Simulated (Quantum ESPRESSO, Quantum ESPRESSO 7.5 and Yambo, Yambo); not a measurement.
# How the form of the self-energy moves the gap of TePb (Fm-3m)

Wanted: the gap of TePb (Fm-3m) under several approximations, with cost.

Main program and level: Quantum ESPRESSO 7.5 and Yambo 5.3.0; PBE and many-body steps on it, plane waves.

**What was measured.**

- Gap 0.19 eV: direct gap at L; earlier experiment (Expt. column of Table 1); 4 K; bulk crystal (literature value) (quoted in “Electronic band structure of epitaxial PbTe (111) thin films observed by angle-resolved photoemission spectroscopy”, 2017, arxiv:1704.07516).

- Gap 0.32 eV: direct gap at L; earlier experiment (Expt. column of Table 1); 300 K; bulk crystal (literature value) (quoted in “Electronic band structure of epitaxial PbTe (111) thin films observed by angle-resolved photoemission spectroscopy”, 2017, arxiv:1704.07516).

- Gap 0.37 eV: thermally activated gap from Seebeck maximum; Seebeck coefficient maximum; bulk crystal (Bridgman-grown p-type crystal, maximum near 450-500 K) (“Site-Specific Contributions to the Band Inversion in a Topological Crystalline Insulator”, 2015, arxiv:1506.06328).

## (1) Starting point

Symmetry: Fm-3m, No. 225, cubic system. The conventional cell has a = 6.462 Å, b = 6.462 Å, c = 6.462 Å, α = 90.00°, β = 90.00°, γ = 90.00°. Te has 6 Pb at 3.23 Å nearest. Pb has 6 Te at 3.23 Å nearest. Farther neighbours and most contacts between anions are not listed.

The cell and positions come from the Crystallography Open Database and are kept as given unless a step says otherwise. Spin-orbit coupling is left out unless a step names it.

## (2) Empty states on the mesh, 4×4×4 mesh, 448 bands

This step: Quantum ESPRESSO 7.5; DFT, PBE, plane waves, norm-conserving pseudopotentials.

The sums over transitions need many empty states on a uniform mesh; this step solves for them.

File pw.in:

```
&control
  calculation = 'nscf'
  prefix = 'x'
  outdir = 'o'
  pseudo_dir = 'pseudo'
/
&system
  ibrav = 0
  nat = 2
  ntyp = 2
  ecutwfc = 68.0
  nbnd = 448
  force_symmorphic = .true.
/
&electrons
  conv_thr = 1e-9
  electron_maxstep = 80
  diago_full_acc = .true.
  diago_thr_init = 5e-6
/
ATOMIC_SPECIES
  Te 127.6 Te.upf
  Pb 207.2 Pb.upf
CELL_PARAMETERS angstrom
  -0.0000000000 3.2310000000 3.2310000000
  3.2310000000 0.0000000000 3.2310000000
  3.2310000000 3.2310000000 0.0000000000
ATOMIC_POSITIONS crystal
  Te 0.5000000000 0.5000000000 0.5000000000
  Pb 0.0000000000 0.0000000000 0.0000000000
K_POINTS automatic
  4 4 4 0 0 0
```

The run is started by

```sh
OMP_NUM_THREADS=1 mpirun -n 4 pw.x -nk 4 -in pw.in > pw.out
```

Output:

```text
Program PWSCF v.7.5 starts

     This program is part of the open-source Quantum ESPRESSO suite
     for quantum simulation of materials; please cite
         "P. Giannozzi et al., J. Phys.:Condens. Matter 21 395502 (2009);
         "P. Giannozzi et al., J. Phys.:Condens. Matter 29 465901 (2017);
         "P. Giannozzi et al., J. Chem. Phys. 152 154105 (2020);
     in publications or presentations arising from this work. More details at

     Atomic positions and unit cell read from directory:
     o/x.save/

     Message from routine setup:
[...]
k =-0.3536-0.3536 0.3536 (  4338 PWs)   bands (ev):

[...]
[... 44 further rows ...]
   192.5513 193.4195 193.4195 194.0723 194.3945 194.3945 194.8897 194.8897
   196.0249 196.0249 196.9301 197.3995 197.3995 197.6400 198.9307 198.9307

          k = 0.3536 0.0000 0.0000 (  4336 PWs)   bands (ev):

     [... further k-points ...]

     highest occupied, lowest unoccupied level (ev):     9.0348    9.7706

     XML data file, pseudopotentials, collected wavefunctions

=------------------------------------------------------------------------------=
   JOB DONE.
=------------------------------------------------------------------------------=
```

It took 66 s on 4 MPI ranks of Arm Neoverse V1, shared host; peak memory 0.93 GiB; 4.4 min of CPU time.

This step gave:

- gap: 0.7358 eV
- k of the valence top: 0, 0, -0.5
- k of the conduction bottom: 0, 0, -0.5
- least direct gap: 0.7358 eV
- k points computed: 8
- lowest point of the top converged band, above the valence top: 186.3269 eV

On this mesh the gap is 0.736 eV.

The density comes from a self-consistent run that is not shown.

## (3) Conversion and set-up

This step: Yambo 5.3.0; conversion and set-up on PBE, plane waves, norm-conserving pseudopotentials.

The states are converted to the many-body program's format and the q mesh is built.

The run is started by

```sh
(cd o/x.save; p2y > p2y.log; mv SAVE ../..); yambo > setup.log
```

Output:

```text
 Yambo, version 5.3.0

 [02] CORE Variables Setup
 =========================

  [02.01] Unit cells
  ==================

  Cell kind             :  FCC
  Atoms in the cell     :  Te  Pb
  number of Te atoms    :  1
  number of Pb atoms    :  1

  List of atomic masses
  Mass of Te    :  127.6000
  Mass of Pb    :  207.2000

  List of atomic coordinates    : [cc]
  Te1       :  6.105705  6.105705  6.105705  order 1
  Pb1       :  0.000000  0.000000  0.000000  order 2

  Alat factors          :  6.105705  6.105705  6.105705 [a.u.]
  Direct lattice volume :  455.2369 [a.u.]
[...]
==========================================

 IBZ Q-points                                      :   8
 BZ  Q-points                                      :   64

 K/Q-points units:
 rlu = crystal or reduced units; cc = cartesian coordinates; iku = interal k-units

 Q [1]          [rlu]:  0.000000  0.000000  0.000000
 Q [2]          [rlu]:  0.12654E-17  0.12654E-17  0.25000
 Q [3]          [rlu]: -0.25308E-17 -0.25308E-17 -0.50000
[...]
Q [7]          [rlu]: -0.14476E-16 -0.50000     -0.50000
 Q [8]          [rlu]:  0.250000 -0.500000 -0.250000

  [03.01] X indexes
  =================

   [03.01.01] Sigma indexes
   ========================

 [06] Game Over & Game summary
```

## (4) G0W0, Godby-Needs plasmon pole

Now the one-shot GW correction: screening in the RPA, then the self-energy of the levels asked for.

This step: G0W0 on PBE, plane waves, norm-conserving pseudopotentials.

File gw2.in:

```
HF_and_locXC
gw0
dyson
ppa
em1d
rim_cut
RandQpts= 1000000
RandGvec= 1 RL
EXXRLvcs= 68 Ry
VXCRLvcs= 272 Ry
Chimod= "HARTREE"
% BndsRnXp
 1 | 191 |
%
NGsBlkXp= 10.5 Ry
% LongDrXp
 1 | 1 | 1 |
%
% GbndRnge
 1 | 191 |
%
DysSolver= "n"
ExtendOut
PPAPntXp= 27.21138 eV
% QPkrange
 3 | 3 | 14 | 17 |
 1 | 1 | 14 | 17 |
%
```

The run is started by

```sh
OMP_NUM_THREADS=1 mpirun -n 4 yambo -F gw2.in -J gw2 -C gw2 > gw2.log
```

Output:

```text
 Yambo, version 5.3.0

 [02] CORE Variables Setup
 =========================

  [... cell, symmetries and grids as in the set-up ...]

  [02.05] Energies & Occupations
  ==============================

  [X] === General ===
  [X] Electronic Temperature                        :  0.000000  0.000000 [eV K]
  [X] Bosonic    Temperature                        :  0.000000  0.000000 [eV K]
  [X] Finite Temperature mode                       : no
  [X] El. density                                   :  0.44471E+24 [cm-3]
  [X] Fermi Level                                   :  9.034842 [eV]

  [X] === Gaps and Widths ===
  [X] Conduction Band Min                           :  0.735770 [eV]
  [X] Valence Band Max                              :  0.000000 [eV]
  [X] Filled Bands                                  :  15
  [X] Empty Bands                                   :    16   448
  [X] Direct Gap                                    :  0.735770 [eV]
  [X] Direct Gap localized at k                     :  3
  [X] Indirect Gap                                  :  0.735770 [eV]
  [X] Indirect Gap between kpts                     :  3  3
  [X] Last valence band width                       :  2.796853 [eV]
  [X] 1st conduction band width                     :  3.364626 [eV]

 [03] Transferred momenta grid and indexing
 ==========================================

 IBZ Q-points                                      :   8
 BZ  Q-points                                      :   64

 K/Q-points units:
 rlu = crystal or reduced units; cc = cartesian coordinates; iku = interal k-units

 Q [1]          [rlu]:  0.000000  0.000000  0.000000
 Q [2]          [rlu]:  0.12654E-17  0.12654E-17  0.25000
 Q [3]          [rlu]: -0.25308E-17 -0.25308E-17 -0.50000
 Q [4]          [rlu]:  0.72382E-17  0.25000      0.25000
 Q [5]          [rlu]:  0.11223E-16  0.25000      0.50000
 Q [6]          [rlu]: -0.25308E-17  0.25000     -0.25000
 Q [7]          [rlu]: -0.14476E-16 -0.50000     -0.50000
 Q [8]          [rlu]:  0.250000 -0.500000 -0.250000

 [04] Coloumb potential Random Integration (RIM)
 ===============================================

  [04.01] RIM initialization
  ==========================

  * Diagonal components only detected *

  8 x (sBL volume)        :  0.068110 [a.u.]
  sBZ random points       :  1000000
  Points outside the sBZ  :   7968281
  RL volume               :  0.544882 [a.u.]
  Integrated volume       :  0.547051 [a.u.]

  [04.02] RIM integrals
  =====================

  Gamma point sphere radius             :  0.074078 [a.u.]
  Points outside the sphere             :   800476
  [Int_sBZ(q=0) 1/q^2]*(Vol_sBZ)^(-1/3) =:  7.776341
                                 should be <:  7.795600

  Summary of Coulomb integrals for non-metallic bands |Q|[au] RIM/Bare

  Q [1] 0.100000E-4 0.997530 * Q [2] 0.222800 1.068455
  Q [4] 0.257267 1.068048 * Q [6] 0.363830 1.030576
  Q [5] 0.426629 1.023062 * Q [3] 0.445599 1.020719
  Q [7] 0.514534 1.016898 * Q [8] 0.575266 1.013869

 [WARNING] [Xp] User bands 1-191 break level degeneracy

 [05] Dipoles
 ============

  [05.01] Setup: observables and procedures
  =========================================

 [06] Dynamic Dielectric Matrix (PPA)
 ====================================

 [WR./gw2//ndb.pp]---------------------------------------------------------------
  Brillouin Zone Q/K grids (IBZ/BZ)                :    8   64    8   64
  RL vectors                                       :   5209 [WF]
  Coulomb cutoff potential                         : none
  Electronic Temperature                           :  0.000000 [K]
  Bosonic    Temperature                           :  0.000000 [K]
  PPA    diel. fun.  energies                      : Perdew, Burke & Ernzerhof(X)+Perdew, Burke & Ernzerhof(C)
  wavefunctions                                    : Perdew, Burke & Ernzerhof(X)+Perdew, Burke & Ernzerhof(C)
  Global Gauge                                     : length
  X matrix size                                    :  283
  X band range                                     :    1  191
  X e/h energy range                               : -1.000000 -1.000000 [eV]
  X Time ordering                                  : R
  X Hxc Kernel                                     : HARTREE
  X Drude frequency                                :  0.000000  0.000000
  X poles                                          :  100.0000 [o/o]
  RL vectors in the sum                            :   5209
  [r,Vnl] included                                 : yes
  Field direction                                  :  0.577350E-5  0.577350E-5  0.577350E-5
  BZ energy Double Grid                            : no
  BZ energy DbGd points                            : 0
  BZ Q point size factor                           : -1.000000
  X Optical Averaged directions                    : none

 [07] Local Exchange-Correlation + Non-Local Fock
 ================================================

 [VXC] Plane waves :   34429
 [EXS] Plane waves :   4381

 QP @ state[ 1 ] K range:  1  1
 QP @ state[ 1 ] b range:  14  17
 QP @ state[ 2 ] K range:  3  3
 QP @ state[ 2 ] b range:  14  17

 [xc] Functional : Perdew, Burke & Ernzerhof(X)+Perdew, Burke & Ernzerhof(C)
 [xc] LIBXC used to calculate xc functional
  PP Number of Atomic Species                      :  2
  NLCC RL compoments                               :   34429
  PP Number of Atomic Species                      :  2
  NLCC RL compoments                               :   34429

 [xc] E_xc :  -17.24098 [Ha]
      E_xc :  -34.48197 [Ry]

  Local XC kind (lXC) : Perdew, Burke & Ernzerhof(X)+Perdew, Burke & Ernzerhof(C)
  Non-Local XC kind (nlXC) : Hartree-Fock

  Corrections @ K [1] :  [eV]
 <14|nlXC|14> = -14.40777 -0.29783E-17 <14|lXC|14> = -11.53817 -0.47204E-16
 <15|nlXC|15> = -14.40768  0.47564E-17 <15|lXC|15> = -11.53817  0.18882E-15
 <16|nlXC|16> = -7.378510 -0.30461E-17 <16|lXC|16> = -10.80289 -0.18882E-15
 <17|nlXC|17> = -7.379393  0.38440E-17 <17|lXC|17> = -10.80289  0.94409E-16

  Corrections @ K [3] :  [eV]
 <14|nlXC|14> = -14.28287  0.11616E-17 <14|lXC|14> = -11.80632  0.49378E-21
 <15|nlXC|15> = -13.67790  0.61162E-18 <15|lXC|15> = -12.16271  0.18882E-15
 <16|nlXC|16> = -7.235314  0.10683E-16 <16|lXC|16> = -9.781283  0.94408E-16
 <17|nlXC|17> = -7.631094  0.27166E-17 <17|lXC|17> = -10.04510  0.23602E-15

 [08] Dyson equation: Newton solver
 ==================================

  [08.01] G0W0 (W PPA)
  ====================

  [  GW  ] Bands range     :    1  191
  [GW/PPA] G damping       :  0.100000 [eV]

  QP @ state[ 1 ] K range:  1  1
  QP @ state[ 1 ] b range:  14  17
  QP @ state[ 2 ] K range:  3  3
  QP @ state[ 2 ] b range:  14  17

   Sc/G bands                                       :    1  191
   Sc/G damping                                     :  0.100000 ev
   Sc bands terminator                              : no
   Sx RL components                                 :   4381

   QP @ state[ 1 ] K range                          :  1  1
   QP @ state[ 1 ] b range                          :  14  17
   QP @ state[ 2 ] K range                          :  3  3
   QP @ state[ 2 ] b range                          :  14  17
   GF energies kind                                 : Perdew, Burke & Ernzerhof(X)+Perdew, Burke & Ernzerhof(C)
   GF WF`s kind                                     : Perdew, Burke & Ernzerhof(X)+Perdew, Burke & Ernzerhof(C)
   Xs energies kind                                 : Perdew, Burke & Ernzerhof(X)+Perdew, Burke & Ernzerhof(C)
   Xs WF`s kind                                     : Perdew, Burke & Ernzerhof(X)+Perdew, Burke & Ernzerhof(C)

 [11] Game Over & Game summary
```

Numbers from this step:

- G0W0 gap on the points computed: 1.102 eV
- starting gap on the mesh: 0.7358 eV
- k of the valence top: 0, 0, -0.5
- k of the conduction bottom: 0, 0, -0.5
- least direct G0W0 gap on the computed points: 1.102 eV
- Z at the valence top: 0.7968
- Z at the conduction bottom: 0.8056

The gap on the mesh goes from 0.74 eV to 1.10 eV, a correction of +0.37 eV.

[end of part 1 of 2]

[Paths, hosts, dates, memory and timing lines, banners, echoed tables and standing remarks are left out of the program output.]

[Logs are printed without paths, hosts, clocks, repeated set-up lines and the standing remarks that a program may print on its own settings, such as how far it seeks lower states.]

[Runs of the session that timed out or met a known fault of the program may be left out.]

[Hosts, paths, dates, database ids (printed as entryN), source tags and the programs' standing remarks are cut or masked in the printed files.]
